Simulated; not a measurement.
# C_N in AlN (P6_3mc), charge +1, part 3 of 3

How does the lattice of AlN (P6_3mc) respond to C_N at charge +1, and which states lie at the filling edge? The model is a cell of 72 host atoms with 1 N taken out and 1 C put in.

Plane-wave PAW DFT, r2SCAN; relaxation and single points of a defect supercell at fixed charge in a uniform background.

So far. Step 3 (Levels and charges at this geometry): Under r2SCAN at the first k-point of a 2×2×2 shifted mesh, the highest filled state is spin down, spread over 11 of 72 atoms, and the lowest empty one, 0.92 eV above it, is spin down, spread over 4 of 72 atoms.

### Step 4. A variation

Level of this step: plane-wave PAW DFT, r2SCAN; relaxation of a defect supercell at fixed charge, one choice changed.

The first relaxation is repeated from another random start, with a change in its input.

Contents of qp1_M2.try0/input.yaml:

```yaml
crystal:
  lattice:
    - [9.32008818, 9.0e-08, 0.0]
    - [-4.66004417, 8.07143309, 0.0]
    - [0.0, 0.0, 9.95712071]
  atoms:
    - { symbol: Al, position: [0.22222222, 0.11111111, 0.24960226] }
    - { symbol: Al, position: [0.11111111, 0.22222222, 0.49960226] }
    - { symbol: "N", position: [0.22222222, 0.11111111, 0.44039774] }
    - { symbol: "N", position: [0.11111111, 0.22222222, 0.19039774] }
    - { symbol: Al, position: [0.22222222, 0.11111111, 0.74960226] }
    - { symbol: Al, position: [0.11111111, 0.22222222, 0.99960226] }
    - { symbol: "N", position: [0.22222222, 0.11111111, 0.94039774] }
    - { symbol: "N", position: [0.11111111, 0.22222222, 0.69039774] }
    - { symbol: Al, position: [0.22222222, 0.44444444, 0.24960226] }
    - { symbol: Al, position: [0.11111111, 0.55555556, 0.49960226] }
    - { symbol: "N", position: [0.22222222, 0.44444444, 0.44039774] }
    - { symbol: "N", position: [0.11111111, 0.55555556, 0.19039774] }
    - { symbol: Al, position: [0.22222222, 0.44444444, 0.74960226] }
    - { symbol: Al, position: [0.11111111, 0.55555556, 0.99960226] }
    - { symbol: "N", position: [0.22222222, 0.44444444, 0.94039774] }
    - { symbol: "N", position: [0.11111111, 0.55555556, 0.69039774] }
    - { symbol: Al, position: [0.22222222, 0.77777778, 0.24960226] }
    - { symbol: Al, position: [0.11111111, 0.88888889, 0.49960226] }
    - { symbol: "N", position: [0.22222222, 0.77777778, 0.44039774] }
    - { symbol: "N", position: [0.11111111, 0.88888889, 0.19039774] }
    - { symbol: Al, position: [0.22222222, 0.77777778, 0.74960226] }
    - { symbol: Al, position: [0.11111111, 0.88888889, 0.99960226] }
    - { symbol: "N", position: [0.22222222, 0.77777778, 0.94039774] }
    - { symbol: "N", position: [0.11111111, 0.88888889, 0.69039774] }
    - { symbol: Al, position: [0.55555556, 0.11111111, 0.24960226] }
    - { symbol: Al, position: [0.44444444, 0.22222222, 0.49960226] }
    - { symbol: "N", position: [0.55555556, 0.11111111, 0.44039774] }
    - { symbol: "N", position: [0.44444444, 0.22222222, 0.19039774] }
    - { symbol: Al, position: [0.55555556, 0.11111111, 0.74960226] }
    - { symbol: Al, position: [0.44444444, 0.22222222, 0.99960226] }
    - { symbol: "N", position: [0.55555556, 0.11111111, 0.94039774] }
    - { symbol: "N", position: [0.44444444, 0.22222222, 0.69039774] }
    - { symbol: Al, position: [0.55555556, 0.44444444, 0.24960226] }
    - { symbol: Al, position: [0.44444444, 0.55555556, 0.49960226] }
    - { symbol: C, position: [0.55555556, 0.44444444, 0.44039774] }
    - { symbol: "N", position: [0.44444444, 0.55555556, 0.19039774] }
    - { symbol: Al, position: [0.55555556, 0.44444444, 0.74960226] }
    - { symbol: Al, position: [0.44444444, 0.55555556, 0.99960226] }
    - { symbol: "N", position: [0.55555556, 0.44444444, 0.94039774] }
    - { symbol: "N", position: [0.44444444, 0.55555556, 0.69039774] }
    - { symbol: Al, position: [0.55555556, 0.77777778, 0.24960226] }
    - { symbol: Al, position: [0.44444444, 0.88888889, 0.49960226] }
    - { symbol: "N", position: [0.55555556, 0.77777778, 0.44039774] }
    - { symbol: "N", position: [0.44444444, 0.88888889, 0.19039774] }
    - { symbol: Al, position: [0.55555556, 0.77777778, 0.74960226] }
    - { symbol: Al, position: [0.44444444, 0.88888889, 0.99960226] }
    - { symbol: "N", position: [0.55555556, 0.77777778, 0.94039774] }
    - { symbol: "N", position: [0.44444444, 0.88888889, 0.69039774] }
    - { symbol: Al, position: [0.88888889, 0.11111111, 0.24960226] }
    - { symbol: Al, position: [0.77777778, 0.22222222, 0.49960226] }
    - { symbol: "N", position: [0.88888889, 0.11111111, 0.44039774] }
    - { symbol: "N", position: [0.77777778, 0.22222222, 0.19039774] }
    - { symbol: Al, position: [0.88888889, 0.11111111, 0.74960226] }
    - { symbol: Al, position: [0.77777778, 0.22222222, 0.99960226] }
    - { symbol: "N", position: [0.88888889, 0.11111111, 0.94039774] }
    - { symbol: "N", position: [0.77777778, 0.22222222, 0.69039774] }
    - { symbol: Al, position: [0.88888889, 0.44444444, 0.24960226] }
    - { symbol: Al, position: [0.77777778, 0.55555556, 0.49960226] }
    - { symbol: "N", position: [0.88888889, 0.44444444, 0.44039774] }
    - { symbol: "N", position: [0.77777778, 0.55555556, 0.19039774] }
    - { symbol: Al, position: [0.88888889, 0.44444444, 0.74960226] }
    - { symbol: Al, position: [0.77777778, 0.55555556, 0.99960226] }
    - { symbol: "N", position: [0.88888889, 0.44444444, 0.94039774] }
    - { symbol: "N", position: [0.77777778, 0.55555556, 0.69039774] }
    - { symbol: Al, position: [0.88888889, 0.77777778, 0.24960226] }
    - { symbol: Al, position: [0.77777778, 0.88888889, 0.49960226] }
    - { symbol: "N", position: [0.88888889, 0.77777778, 0.44039774] }
    - { symbol: "N", position: [0.77777778, 0.88888889, 0.19039774] }
    - { symbol: Al, position: [0.88888889, 0.77777778, 0.74960226] }
    - { symbol: Al, position: [0.77777778, 0.88888889, 0.99960226] }
    - { symbol: "N", position: [0.88888889, 0.77777778, 0.94039774] }
    - { symbol: "N", position: [0.77777778, 0.88888889, 0.69039774] }
  host:
    repeats: [3, 3, 2]
    atoms:
      - { symbol: Al, position: [0.66666667, 0.33333333, 0.49920451] }
      - { symbol: Al, position: [0.33333333, 0.66666667, 0.99920451] }
      - { symbol: "N", position: [0.66666667, 0.33333333, 0.88079549] }
      - { symbol: "N", position: [0.33333333, 0.66666667, 0.38079549] }
total_charge: 1
basis:
  ecutwfc: 500
  xc_grid: 2
hamiltonian:
  xc: r2scan
kpoints:
  mp_grid: { grid: [1, 1, 1], shift: [0.25, 0.25, 0.25] }
magnetization:
  spin_polarized: true
  initial_magnetization: 2
  spin_locking: { lock_magnetization: hard }
scf:
  occupations: { method: fixed }
  max_iter: 100
output:
  forces: true
  charged_corrections:
    epsilon: [4.48, 4.48, 4.71]
    static_epsilon: [8.13, 8.13, 9.66]
    defect_position: [0.555556, 0.444444, 0.440398]
relax:
  f_tol: 0.02
  max_steps: 40
  random_displacement: { amplitude: 0.05, seed: 5846 }
  constraints:
    - { sites: [5, 6, 9, 11, 13, 14, 15, 16, 17, 18, 19, 20, 21, 22, 23, 29, 30, 37, 38, 41, 43, 45, 46, 47, 48, 50, 52, 53, 54, 61, 62, 69, 70], fix: xyz }
```

Command:

```
dft run input.yaml --threads 4 --pin off --max-ram 7536MiB --backend cpu --events-out ev --progress --plain --runs-dir out
```

Numbers of over 12 decimals in the logs are rounded to 6 here.

Output:

```text
[...]
Crystal: 72 atoms, lattice volume = 749.039 Å³
Basis set: ecut = 500 eV, 18913 PW (Γ), exchange–correlation on 144×144×150 points (8 copies of the dense FFT grid, shifted against one another)
Bands: 216, of which v1, the nominal top of the filled ones, is band 143 counted from 1 (142 counted from 0)
Symmetry: 1 space group operations
k-points: 1
[...]
Starting moments: Σ|m| = 2 μB on 72 of 72 sites
[...]
SCF iter   1: F=—  HF=-33333.103330 eV  |F-HF|=—  |Δ(HF+E_count)|=         —  Δρ=6.95e-2 (↑6.95e-2 ↓6.71e-2)  dr2=1.80e2  dr2_τ=5.13e0  dr2_m=8.05e-2  M=2.000 μB ∫|m|=2.000 μB  β_m=1.20  ethr=3.10e-3  ⟨swp⟩=6.0  Hψ=1486  notcnv=0  defer=134
[...]
SCF iter  15: F=-33294.041239 eV  HF=-33294.041239 eV  |F-HF|=6.78e-8  |Δ(HF+E_count)|=   1.60e-6  Δρ=6.82e-6 (↑3.22e-6 ↓6.82e-6)  dr2=4.06e-7  dr2_τ=5.86e-9  dr2_m=6.30e-8  M=2.000 μB ∫|m|=2.228 μB  ethr=4.23e-10  ⟨swp⟩=3.0  Hψ=942  notcnv=0
SCF 1 converged in 15 iterations: F = -33294.041239 eV  dr2 = 4.06e-7
[...]
relax step   1: F+E_penalty+E_count = -33294.04123868 eV  Δ(F+E_penalty+E_count) = +0.000e0 eV  max|allowed force component| = 2.566e0 eV/Å  Δτ_max = 0.0000 Å  (15 SCF iters, dr2 threshold 1.00e-5 eV, accepted)
[...]
relax step   2: F+E_penalty+E_count = -33295.01717475 eV  Δ(F+E_penalty+E_count) = -9.759e-1 eV  max|allowed force component| = 1.501e0 eV/Å  Δτ_max = 0.0675 Å  (9 SCF iters, dr2 threshold 1.00e-4 eV, accepted)
[...]
atom  33  Al     0.00151232     0.00206178     0.00214351
  atom  34  Al     0.00053222    -0.00246162     0.00067991
  atom  35  C      0.00078965    -0.00414793    -0.00206184
  [... 4 atoms left out ...]
  atom  40  N     -0.00041327     0.00096947     0.00005190
  [... 17 atoms left out ...]
  atom  58  Al    -0.00115877     0.00298760     0.00038865
  [... 1 atom left out ...]
  atom  60  N      0.00093146    -0.00051509    -0.00061499
  [... 3 atoms left out ...]
  atom  64  N      0.00135708     0.00080720     0.00131795
  [... 8 atoms left out ...]
  max |Σ_I F_I| component: 2.01e-2 eV/Å
[...]
E_corr1          = +0.255075  (monopole, in the medium of both constants, with the held ions' static answer)
[...]
--- Band table (eV) ---
[...]
--- Relaxed structure (9 steps of the walk, 8 accepted, 0 SCFs on fresh bases) ---
  F+E_penalty+E_count = -33295.55307942 eV   max|allowed force component| = 4.521e-3 eV/Å
  atoms:
    - { symbol: Al, position: [0.220197, 0.110029, 0.249310] }
    - { symbol: Al, position: [0.109947, 0.220852, 0.500238] }
    [... 23 atoms left out ...]
    - { symbol: Al, position: [0.432375, 0.206443, 0.502049] }
    [... 1 atom left out ...]
    - { symbol: N, position: [0.443657, 0.220653, 0.190378] }
    [... 3 atoms left out ...]
    - { symbol: N, position: [0.443571, 0.220754, 0.691161] }
    - { symbol: Al, position: [0.555878, 0.443532, 0.236042] }
    - { symbol: Al, position: [0.436887, 0.563205, 0.503891] }
    - { symbol: C, position: [0.559427, 0.441175, 0.446040] }
    [... 4 atoms left out ...]
    - { symbol: N, position: [0.444592, 0.555378, 0.690959] }
    [... 17 atoms left out ...]
    - { symbol: Al, position: [0.793554, 0.567710, 0.502475] }
    [... 1 atom left out ...]
    - { symbol: N, position: [0.779070, 0.556165, 0.190569] }
    [... 3 atoms left out ...]
    - { symbol: N, position: [0.779463, 0.556563, 0.691518] }
    [... 8 atoms left out ...]
[key lines of the parts left out:]
SCF converged after 2 iterations
Magnetization: 2.0000 μB (144.0000 up, 142.0000 down)
Free energy (F): -33295.553079 eV
Fermi energy:    6.802524 (↑ 6.688850, ↓ 6.802524) eV
```

The job ended after 4.6 min (4 threads of Arm Neoverse V1, shared host; peak memory 2.4 GiB).

The run converged with other settings, drawn as a test and not checked for convergence; the results below rest on the first set.

What was changed: neighbours alone relax (within 4.5 A).

Its energy stands 0.025 eV above that of the sound run.

From the caveats of place-levels on the r2SCAN run of this state at a 2×2×2 shifted mesh, each cut to its opening words:

- charge +1 (2 μB): flagged: stability check not made

### Step 5. Results

```
charge                                                                 : +1
total moment                                                           : 2.00 μB, locked in the input
energy gained in the first finished relaxation of this state as set up : 2.19 eV, from the randomly displaced start
largest displacement from the ideal sites                              : 0.16 Å
neighbours of C35                                                      : Al 1.97, Al 1.98, Al 2.06, Al 2.11, Al 3.03, N 3.03, N 3.04, N 3.06, N 3.06, N 3.07 Å
correction by place-levels, image charge and alignment (r2SCAN)        : 0.24 eV
move of C35 off its site                                               : 0.07 Å
highest filled state at the first k-point                              : spin down, spread over 11 of 72 atoms
lowest empty state at the first k-point                                : 0.92 eV above it, spin down, spread over 4 of 72 atoms
largest moment in an atom's sphere                                     : 0.77 μB on C35
largest contact hyperfine coupling                                     : 45 MHz (13C, C35)
```

In words: At charge +1 the cell relaxes by 2.19 eV from its start (a figure that depends in part on that start) in its first finished relaxation; after the last one (r2SCAN) atoms stand up to 0.16 Å from the ideal sites; at the first k-point the highest filled state is spread over 11 of 72 atoms and the lowest empty one lies 0.92 eV above it. place-levels (r2SCAN) holds charge +1 at 2 μB (lowest) and 0 μB (0.45 eV over the lowest), and puts (+1/0) at 0.21 eV above the valence top, with a gap of 4.88 eV. The energy fell by 2.194 eV from the randomly displaced start; against the sites as typed, Al33 ends farthest off, by 0.16 Å, once the mean shift is taken out. Against a neutral run at the same places, place-levels reads the difference in charge as narrow (0.85 Å where it is widest against the cell, wide from 1.40 Å); the carrier so read can be that of either run. Keep in mind: r2SCAN makes the gap too small and tends to spread out bound carriers.

[Logs are printed without paths, hosts, clocks, repeated set-up lines and the standing remarks that a program may print on its own settings, such as how far it seeks lower states.]

[Hosts, paths, dates, database ids (printed as entryN), source tags and the programs' standing remarks are cut or masked in the printed files.]

[A defect's name tells the site on which it was built; relaxed atoms can leave that site.]

[For some hosts the program warned that the k-mesh of the response run may be too coarse for force constants and the static dielectric constant; such warnings are not shown here.]
